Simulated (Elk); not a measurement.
# Which kernel shows the exciton? All-electron spectra of KMgH3 (Pm-3m)

Wanted: ε₂ and ε(0) of KMgH3 (Pm-3m) at five levels, with cost.

Calculated with Elk 11.2.3 (patched build); LDA with a scissors shift, linear response and BSE, all-electron APW+lo.

### Step 1. Starting point

It takes space group Pm-3m (No. 221, cubic). The conventional cell has a = 4.025 Å, b = 4.025 Å, c = 4.025 Å, α = 90.00°, β = 90.00°, γ = 90.00°. Nearest to K lie 12 H at 2.85 Å. Mg has 6 H at 2.01 Å nearest. Nearest to H lie 2 Mg at 2.01 Å and 8 H at 2.85 Å and 4 K at 2.85 Å. Farther neighbours are not listed.

As a file:

```cif
data_structure
_symmetry_space_group_name_H-M 'Pm-3m'
_symmetry_Int_Tables_number 221
_cell_length_a 4.0250
_cell_length_b 4.0250
_cell_length_c 4.0250
_cell_angle_alpha 90.000
_cell_angle_beta 90.000
_cell_angle_gamma 90.000
_cell_volume 65.21
loop_
_atom_site_label
_atom_site_type_symbol
_atom_site_symmetry_multiplicity
_atom_site_Wyckoff_symbol
_atom_site_fract_x
_atom_site_fract_y
_atom_site_fract_z
_atom_site_occupancy
K1 K 1 a 0.00000 0.00000 0.00000 1
Mg1 Mg 1 b 0.50000 0.50000 0.50000 1
H1 H 3 c 0.00000 0.50000 0.50000 1
```

The cell and positions come from the Crystallography Open Database and are kept as given unless a step says otherwise.

### Step 2. Ground state

Input file elk.in:

```
tasks
  0

xctype
  3

rgkmax
  8.5

gmaxvr
  18.0

lmaxapw
  10

lmaxo
  8

nxlo
  2

lorbcnd
  .true.

autolinengy
  .true.

tshift
  .false.

ngridk
  6 6 6

swidth
  0.0005

maxscl
  80

sppath
  './'

avec
  7.6061476516 0.0000000000 0.0000000000
  0.0000000000 7.6061476516 0.0000000000
  0.0000000000 0.0000000000 7.6061476516

atoms
  3
  'K.in'
  1
  0.0000000000 0.0000000000 0.0000000000
  'Mg.in'
  1
  0.5000000000 0.5000000000 0.5000000000
  'H.in'
  3
  0.0000000000 0.5000000000 0.5000000000
  0.5000000000 0.0000000000 0.5000000000
  0.5000000000 0.5000000000 0.0000000000
```

Run with:

```console
OMP_NUM_THREADS=4 elk > log
```

Numbers of over 12 decimals in the logs are rounded to 6 here.

What it wrote:

```text
┌─────────────────────────┐
│ Elk code version 11.2.3 │
└─────────────────────────┘

All units are atomic (Hartree, Bohr, etc.)

┌─────────────────────────────────────────────────┐
│ Ground-state run starting from atomic densities │
└─────────────────────────────────────────────────┘

Lattice vectors :
   7.606147652       0.000000000       0.000000000
   0.000000000       7.606147652       0.000000000
   0.000000000       0.000000000       7.606147652

Reciprocal lattice vectors :
  0.8260667022       0.000000000       0.000000000
   0.000000000      0.8260667022       0.000000000
   0.000000000       0.000000000      0.8260667022

Unit cell volume      :    440.0421270
Brillouin zone volume :   0.5636965150

Muffin-tin inner radius fraction :   0.1000000000E-01

Nuclei treated as point charges

Species : 1 (K)
 parameters loaded from : K.in
 name : potassium
 nuclear charge    :   -19.00000000
 electronic charge :    19.00000000
 atomic mass :    71271.84090
 muffin-tin radius :    2.400000000
 number of radial points in muffin-tin :    497
 inner part over the whole radius :   0.9891652203E-02
 number on inner part of muffin-tin    :    349
 approximate nuclear radius :   0.6514746337E-04
 number of mesh points to nuclear radius :    160
 atomic positions (lattice), magnetic fields (Cartesian) :
  1 :   0.00000000  0.00000000  0.00000000    0.00000000  0.00000000  0.00000000

Species : 2 (Mg)
 parameters loaded from : Mg.in
 name : magnesium
 nuclear charge    :   -12.00000000
 electronic charge :    12.00000000
 atomic mass :    44305.30466
 muffin-tin radius :    2.200000000
 number of radial points in muffin-tin :    397
 inner part over the whole radius :   0.9753128076E-02
 number on inner part of muffin-tin    :    276
 approximate nuclear radius :   0.5710277704E-04
 number of mesh points to nuclear radius :    121
 atomic positions (lattice), magnetic fields (Cartesian) :
  1 :   0.50000000  0.50000000  0.50000000    0.00000000  0.00000000  0.00000000

Species : 3 (H)
 parameters loaded from : H.in
 name : hydrogen
 nuclear charge    :   -1.000000000
 electronic charge :    1.000000000
 atomic mass :    1837.362221
 muffin-tin radius :    1.400000000
 number of radial points in muffin-tin :    197
 inner part over the whole radius :   0.9377970090E-02
 number on inner part of muffin-tin    :    129
 approximate nuclear radius :   0.2766748019E-04
 number of mesh points to nuclear radius :     39
 atomic positions (lattice), magnetic fields (Cartesian) :
  1 :   0.00000000  0.50000000  0.50000000    0.00000000  0.00000000  0.00000000
  2 :   0.50000000  0.00000000  0.50000000    0.00000000  0.00000000  0.00000000
  3 :   0.50000000  0.50000000  0.00000000    0.00000000  0.00000000  0.00000000

Total number of atoms per unit cell :    5
Total muffin-tin volume :    136.9901949
[...]
Madelung                    :     -960.74001823806
 xc potential                :     -63.861143250116
 exchange                    :     -45.961963797149
 correlation                 :     -2.564452
 electron entropic           :    -0.10227937563233E-11
 total energy                :     -802.13679206494

Difference between fixed linearisation and Fermi energies (dlefe) :  -0.2294997402

Density of states at Fermi energy :   0.1999763368E-06
 (states/Hartree/unit cell)

Estimated indirect band gap :   0.1187048013
 from k-point 4 to k-point 20
Estimated direct band gap   :   0.1855626868
 at k-point 20

Charges :
 core                        :    12.00000000
 valence                     :    22.00000000
 interstitial                :    3.457742079
 muffin-tins (core leakage)
  species : 1 (K)
   atom 1                    :    17.53593620     ( -0.3351760673E-05)
  species : 2 (Mg)
   atom 1                    :    10.43776093     ( -0.1573064651E-05)
  species : 3 (H)
   atom 1                    :   0.8561869316     (   0.000000000    )
   atom 2                    :   0.8561869316     (   0.000000000    )
   atom 3                    :   0.8561869316     (   0.000000000    )
 total in muffin-tins        :    30.54225792
 total calculated charge     :    33.99996142
 total charge                :    34.00000000
 error                       :   0.3857693239E-04

[... loops left out ...]

┌──────────────────┐
│ Loop number : 14 │
└──────────────────┘

Energies :
 Fermi                       :     0.61435637380420E-01
 sum of occupied eigenvalues :     -453.08855830660
 electron kinetic            :      805.36795577618
 core electron kinetic       :      702.99805035678
 Coulomb                     :     -1558.7370210151
 Coulomb potential           :     -1194.3170065329
 nuclear-nuclear             :     -123.83664625802
 electron-nuclear            :     -1677.5829560515
 Hartree                     :      242.68258129442
 Madelung                    :     -961.57851774859
 xc potential                :     -64.139507549846
 exchange                    :     -45.973480312997
 correlation                 :     -2.562810
 electron entropic           :    -0.10220401330045E-11
 total energy                :     -801.90535528843

Difference between fixed linearisation and Fermi energies (dlefe) :  -0.9936874765E-01

Density of states at Fermi energy :   0.1999764948E-06
 (states/Hartree/unit cell)

Estimated indirect band gap :   0.7564735677E-01
 from k-point 4 to k-point 20
Estimated direct band gap   :   0.1549986546
 at k-point 20

Charges :
 core                        :    12.00000000
 valence                     :    22.00000000
 interstitial                :    3.621361234
 muffin-tins (core leakage)
  species : 1 (K)
   atom 1                    :    17.60458872     ( -0.3353550179E-05)
  species : 2 (Mg)
   atom 1                    :    10.49759766     ( -0.1573064654E-05)
  species : 3 (H)
   atom 1                    :   0.7588174633     (   0.000000000    )
   atom 2                    :   0.7588174633     (   0.000000000    )
   atom 3                    :   0.7588174633     (   0.000000000    )
 total in muffin-tins        :    30.37863877
 total calculated charge     :    33.99996930
 total charge                :    34.00000000
 error                       :   0.3070350786E-04

┌──────────────────────────────┐
│ Self-consistent loop stopped │
└──────────────────────────────┘

Wrote STATE.OUT
```

Wall time 96 s (4 threads of Arm Neoverse N1, shared host); peak memory 0.49 GiB.

Gap 2.06 eV, least direct gap 4.22 eV on this mesh.

### Step 3. TB09 potential

The TB09 potential is fitted to give wider gaps than a GGA at the cost of a density functional; the difference of the two least direct gaps sets the scissors shift.

elk.in: that of step 2 with these lines changed.

```diff
@@ -4,3 +4,3 @@
 xctype
-  3
+  100 208 12
 
@@ -18,9 +18,3 @@
 
-nxlo
-  2
-
 lorbcnd
-  .true.
-
-autolinengy
   .true.
@@ -37,3 +31,12 @@
 maxscl
-  80
+  35
+
+mixtype
+  3
+
+epspot
+  1.e-5
+
+epsengy
+  1.0
```

Run with:

```console
OMP_NUM_THREADS=4 elk > log
```

What it wrote:

```text
┌─────────────────────────┐
│ Elk code version 11.2.3 │
└─────────────────────────┘

All units are atomic (Hartree, Bohr, etc.)

┌─────────────────────────────────────────────────┐
│ Ground-state run starting from atomic densities │
└─────────────────────────────────────────────────┘

Lattice vectors :
   7.606147652       0.000000000       0.000000000
   0.000000000       7.606147652       0.000000000
   0.000000000       0.000000000       7.606147652

Reciprocal lattice vectors :
  0.8260667022       0.000000000       0.000000000
[...]
atom 1                    :    10.36627899     ( -0.9828258740E-07)
  species : 3 (H)
   atom 1                    :   0.9287130494     (   0.000000000    )
   atom 2                    :   0.9287130494     (   0.000000000    )
   atom 3                    :   0.9287130494     (   0.000000000    )
 total in muffin-tins        :    30.80992198
 total calculated charge     :    33.99994264
 total charge                :    34.00000000
 error                       :   0.5735790715E-04

Tran-Blaha '09 constant c :    1.299633069

┌──────────────────────────────┐
│ Self-consistent loop stopped │
└──────────────────────────────┘

Wrote STATE.OUT
[key lines of the parts left out:]
total energy                :     -752.86592114364
```

Run time: 4.6 min. Hardware: 4 threads; peak memory 0.48 GiB.

Gap 4.90 eV, least direct gap 6.45 eV on this mesh. The potential's own target was not met, but the gap had settled. The shift taken is 2.230 eV.

### Step 4. Shifted mesh for spectra

Spectra converge faster on a mesh shifted off the symmetry points, so the states are solved again there.

elk.in: that of step 3 with these lines changed.

```diff
@@ -4,3 +4,3 @@
 xctype
-  100 208 12
+  3
 
@@ -18,3 +18,9 @@
 
+nxlo
+  2
+
 lorbcnd
+  .true.
+
+autolinengy
   .true.
@@ -25,3 +31,3 @@
 ngridk
-  6 6 6
+  4 4 4
 
@@ -31,12 +37,9 @@
 maxscl
-  35
+  80
 
-mixtype
-  3
+vkloff
+  0.05 0.15 0.25
 
-epspot
-  1.e-5
-
-epsengy
-  1.0
+nempty
+  10
```

Run with:

```console
OMP_NUM_THREADS=4 elk > log
```

What it wrote:

```text
┌─────────────────────────┐
│ Elk code version 11.2.3 │
└─────────────────────────┘

All units are atomic (Hartree, Bohr, etc.)

┌─────────────────────────────────────────────────┐
│ Ground-state run starting from atomic densities │
└─────────────────────────────────────────────────┘

Lattice vectors :
   7.606147652       0.000000000       0.000000000
   0.000000000       7.606147652       0.000000000
   0.000000000       0.000000000       7.606147652

Reciprocal lattice vectors :
  0.8260667022       0.000000000       0.000000000
[...]
species : 2 (Mg)
   atom 1                    :    10.49759883     ( -0.1573064651E-05)
  species : 3 (H)
   atom 1                    :   0.7588248243     (   0.000000000    )
   atom 2                    :   0.7588248243     (   0.000000000    )
   atom 3                    :   0.7588248243     (   0.000000000    )
 total in muffin-tins        :    30.37865694
 total calculated charge     :    33.99996560
 total charge                :    34.00000000
 error                       :   0.3439824828E-04

┌──────────────────────────────┐
│ Self-consistent loop stopped │
└──────────────────────────────┘

Wrote STATE.OUT
[key lines of the parts left out:]
total energy                :     -801.90535394458
```

The job ended after 4.9 min (4 threads; peak memory 0.63 GiB).

Gap 2.26 eV, least direct gap 4.33 eV on this mesh.

### Step 5. Independent particles

The simplest spectrum: a sum over transitions, no local fields.

elk.in: that of step 4 with these lines changed.

```diff
@@ -1,3 +1,4 @@
 tasks
-  0
+  120
+  121
 
@@ -33,8 +34,2 @@
 
-swidth
-  0.0005
-
-maxscl
-  80
-
 vkloff
@@ -44,2 +39,20 @@
   10
+
+swidth
+  0.00551
+
+scissor
+  0.08194
+
+gmaxrf
+  2.5
+
+wplot
+  308 100 0
+  0.0 0.5677
+
+optcomp
+  1 1
+  2 2
+  3 3
```

Run with:

```console
OMP_NUM_THREADS=4 elk > log
```

What it wrote:

```text
┌─────────────────────────────────┐
│ Elk code version 11.2.3 started │
└─────────────────────────────────┘

┌────────────────────┐
│ Current task : 120 │
└────────────────────┘

Info(genpmat): 1 of 64 k-points
Info(genpmat): 2 of 64 k-points
[... further progress lines ...]

Info(writepmat):
 momentum matrix elements written to file PMAT.OUT

┌────────────────────┐
│ Current task : 121 │
└────────────────────┘
Info(dielectric): 2 of 64 k-points
Info(dielectric): 1 of 64 k-points
[... further progress lines ...]

Info(dielectric):
 dielectric tensor written to EPSILON_ij.OUT
 optical conductivity written to SIGMA_ij.OUT
 for components
  i = 1, j = 1
  i = 2, j = 2
  i = 3, j = 3

┌──────────────────┐
│ Elk code stopped │
└──────────────────┘
```

Run time: 6.9 s. Hardware: 4 threads; peak memory 0.26 GiB.

ε(0) = 3.21, tallest peak 11.0 at 7.52 eV.

### Step 6. RPA with local fields

Local fields come in through the Hartree kernel.

elk.in: that of step 5 with these lines changed.

```diff
@@ -1,4 +1,3 @@
 tasks
-  120
-  121
+  320
 
@@ -47,3 +46,3 @@
 gmaxrf
-  2.5
+  1.5
 
@@ -57,2 +56,5 @@
   3 3
+
+fxctype
+  1
```

Run with:

```console
OMP_NUM_THREADS=4 elk > log
```

What it wrote:

```text
┌─────────────────────────────────┐
│ Elk code version 11.2.3 started │
└─────────────────────────────────┘

┌────────────────────┐
│ Current task : 320 │
└────────────────────┘
Info(tddftlr): 1 of 64 k-points
Info(tddftlr): 2 of 64 k-points
[... further progress lines ...]

Info(tddftlr):
 Dielectric tensor written to EPSILON_TDDFT_ij.OUT
 Inverse written to EPSINV_TDDFT_ij.OUT
 Macroscopic part written to EPSM_TDDFT_ij.OUT
 for components
  i = 1, j = 1
  i = 2, j = 2
  i = 3, j = 3

 Faraday angle parameters Δδ and Δβ written to FARADAY.OUT
 MOKE Kerr angle written to KERR_TDDFT.OUT
 Magnetic linear dichroism (MLD) spectrum written to MLD.OUT

 Note that the q-vector is zero and therefore the head of the
 tensor is a 3 × 3 matrix and the wings are 3 × ngrf matrices

┌──────────────────┐
│ Elk code stopped │
└──────────────────┘
```

Elapsed: 36 s, on 4 threads; peak memory 0.3 GiB.

ε(0) = 3.00, tallest peak 8.72 at 7.57 eV.

### Step 7. Bootstrap kernel

The bootstrap kernel is long-ranged and tied to the screening, and can bind an exciton.

elk.in: that of step 6 with these lines changed.

```diff
@@ -58,3 +58,3 @@
 fxctype
-  1
+  210
```

Run with:

```console
OMP_NUM_THREADS=4 elk > log
```

What it wrote:

```text
┌─────────────────────────────────┐
│ Elk code version 11.2.3 started │
└─────────────────────────────────┘

┌────────────────────┐
│ Current task : 320 │
└────────────────────┘
Info(tddftlr): 1 of 64 k-points
Info(tddftlr): 2 of 64 k-points
[... further progress lines ...]
Info(tddftlr): done 10 bootstrap iterations
 head of matrix v⁻¹⸍² f_xc v⁻¹⸍² :   0.2440831245
  multiplied by -4π gives α :   -3.067239003

Info(tddftlr):
 Dielectric tensor written to EPSILON_TDDFT_ij.OUT
 Inverse written to EPSINV_TDDFT_ij.OUT
 Macroscopic part written to EPSM_TDDFT_ij.OUT
 for components
  i = 1, j = 1
  i = 2, j = 2
  i = 3, j = 3

 Faraday angle parameters Δδ and Δβ written to FARADAY.OUT
 MOKE Kerr angle written to KERR_TDDFT.OUT
 Magnetic linear dichroism (MLD) spectrum written to MLD.OUT

 Note that the q-vector is zero and therefore the head of the
 tensor is a 3 × 3 matrix and the wings are 3 × ngrf matrices

┌──────────────────┐
│ Elk code stopped │
└──────────────────┘
```

Run time: 37 s. Hardware: 4 threads; peak memory 0.3 GiB.

ε(0) = 3.60, tallest peak 19.0 at 6.92 eV.

### Step 8. Adiabatic LDA kernel

A local kernel lacks the 1/q² term that binds excitons in a solid.

elk.in: that of step 7 with these lines changed.

```diff
@@ -58,3 +58,3 @@
 fxctype
-  210
+  3
```

Run with:

```console
OMP_NUM_THREADS=4 elk > log
```

What it wrote:

```text
┌─────────────────────────────────┐
│ Elk code version 11.2.3 started │
└─────────────────────────────────┘

┌────────────────────┐
│ Current task : 320 │
└────────────────────┘
Info(tddftlr): 1 of 64 k-points
Info(tddftlr): 2 of 64 k-points
[... further progress lines ...]

Info(tddftlr):
 Dielectric tensor written to EPSILON_TDDFT_ij.OUT
 Inverse written to EPSINV_TDDFT_ij.OUT
 Macroscopic part written to EPSM_TDDFT_ij.OUT
 for components
  i = 1, j = 1
  i = 2, j = 2
  i = 3, j = 3

 Faraday angle parameters Δδ and Δβ written to FARADAY.OUT
 MOKE Kerr angle written to KERR_TDDFT.OUT
 Magnetic linear dichroism (MLD) spectrum written to MLD.OUT

 Note that the q-vector is zero and therefore the head of the
 tensor is a 3 × 3 matrix and the wings are 3 × ngrf matrices

┌──────────────────┐
│ Elk code stopped │
└──────────────────┘
```

The job ended after 41 s (4 threads; peak memory 0.29 GiB; 2.4 min of CPU time).

ε(0) = 3.19, tallest peak 10.7 at 7.52 eV.

### Step 9. Inverse dielectric matrix

The static inverse dielectric matrix screens the electron-hole attraction in the next steps.

elk.in: that of step 8 with these lines changed.

```diff
@@ -1,3 +1,3 @@
 tasks
-  320
+  180
 
@@ -46,3 +46,3 @@
 gmaxrf
-  1.5
+  2.5
 
@@ -56,5 +56,2 @@
   3 3
-
-fxctype
-  3
```

Run with:

```console
OMP_NUM_THREADS=4 elk > log
```

What it wrote:

```text
┌─────────────────────────────────┐
│ Elk code version 11.2.3 started │
└─────────────────────────────────┘

┌────────────────────┐
│ Current task : 180 │
└────────────────────┘

Info(epsinv): 1 of 10 q-points
Info(epsinv): 2 of 10 q-points
[... further progress lines ...]

Info(writeepsinv):
 inverse RPA dielectric function, ϵ⁻¹(G,G',q,w), written to EPSINV.OUT

┌──────────────────┐
│ Elk code stopped │
└──────────────────┘
```

Wall time 11 min (4 threads); peak memory 0.3 GiB; 44 min of CPU time.

### Step 10. BSE

Light makes an electron and a hole together. The Bethe-Salpeter equation adds their screened attraction and their exchange, in a window of bands around the gap.

elk.in: that of step 9 with these lines changed.

```diff
@@ -1,3 +1,5 @@
 tasks
-  180
+  185
+  186
+  187
 
@@ -57,2 +59,8 @@
 
+nvbse
+  4
+
+ncbse
+  4
+
 sppath
```

Run with:

```console
OMP_NUM_THREADS=4 elk > log
```

What it wrote:

```text
┌─────────────────────────────────┐
│ Elk code version 11.2.3 started │
└─────────────────────────────────┘

┌────────────────────┐
│ Current task : 185 │
└────────────────────┘

Info(writehmlbse): setting up BSE Hamiltonian matrix
Info(hmlxbse): 1 of 64 k-points
Info(hmlxbse): 2 of 64 k-points
[... further progress lines ...]

Info(writehmlbse): BSE Hamiltonian matrix written to HMLBSE.OUT

┌────────────────────┐
│ Current task : 186 │
└────────────────────┘
Info(writeevbse): diagonalising the BSE Hamiltonian matrix

Info(writeevbse):
 BSE eigenvectors and eigenvalues written to EVBSE.OUT
 BSE eigenvalues written to EIGVAL_BSE.OUT

┌────────────────────┐
│ Current task : 187 │
└────────────────────┘

Info(dielectric_bse):
 dielectric tensor written to EPSILON_BSE_ij.OUT
 for components
  i = 1, j = 1
  i = 2, j = 2
  i = 3, j = 3

┌──────────────────┐
│ Elk code stopped │
└──────────────────┘
```

The job ended after 4.4 min (4 threads; peak memory 0.33 GiB; 20 min of CPU time).

ε(0) = 3.39, tallest peak 21.1 at 6.07 eV; lowest state 5.730 eV.

Broadening 0.15 eV; scissors 2.23 eV from TB09; shifted mesh; transition window only; mean of xx, yy and zz. Limits: finite bands, cutoff and mesh; coarse k mesh; exciton not shown settled in the k mesh. Table of ε₂, BSE by photon energy; read off at these points:

```tsv
photon energy (eV)	ε₂, BSE
0.00	0
0.50	0.00928
1.00	0.0193
1.50	0.0311
2.00	0.0460
2.50	0.0663
3.00	0.0963
3.50	0.145
4.00	0.233
4.50	0.426
5.00	1.02
5.50	5.35
6.00	19.9
6.07	21.0
6.50	5.76
7.00	2.71
7.50	2.14
8.00	1.66
8.50	1.31
9.00	1.16
9.50	0.766
10.00	0.707
10.50	0.576
11.00	0.281
11.50	0.199
12.00	0.156
12.50	0.101
13.00	0.0590
13.50	0.0337
14.00	0.0261
14.50	0.0219
15.00	0.0204
```

(Part 1 of 2 ends here.)

[Paths, hosts, dates, memory and timing lines, banners, echoed tables and standing remarks are left out of the program output.]

[Logs are printed without paths, hosts, clocks, repeated set-up lines and the standing remarks that a program may print on its own settings, such as how far it seeks lower states.]

[Runs of the session that timed out or met a known fault of the program may be left out.]

[Hosts, paths, dates, database ids (printed as entryN), source tags and the programs' standing remarks are cut or masked in the printed files.]
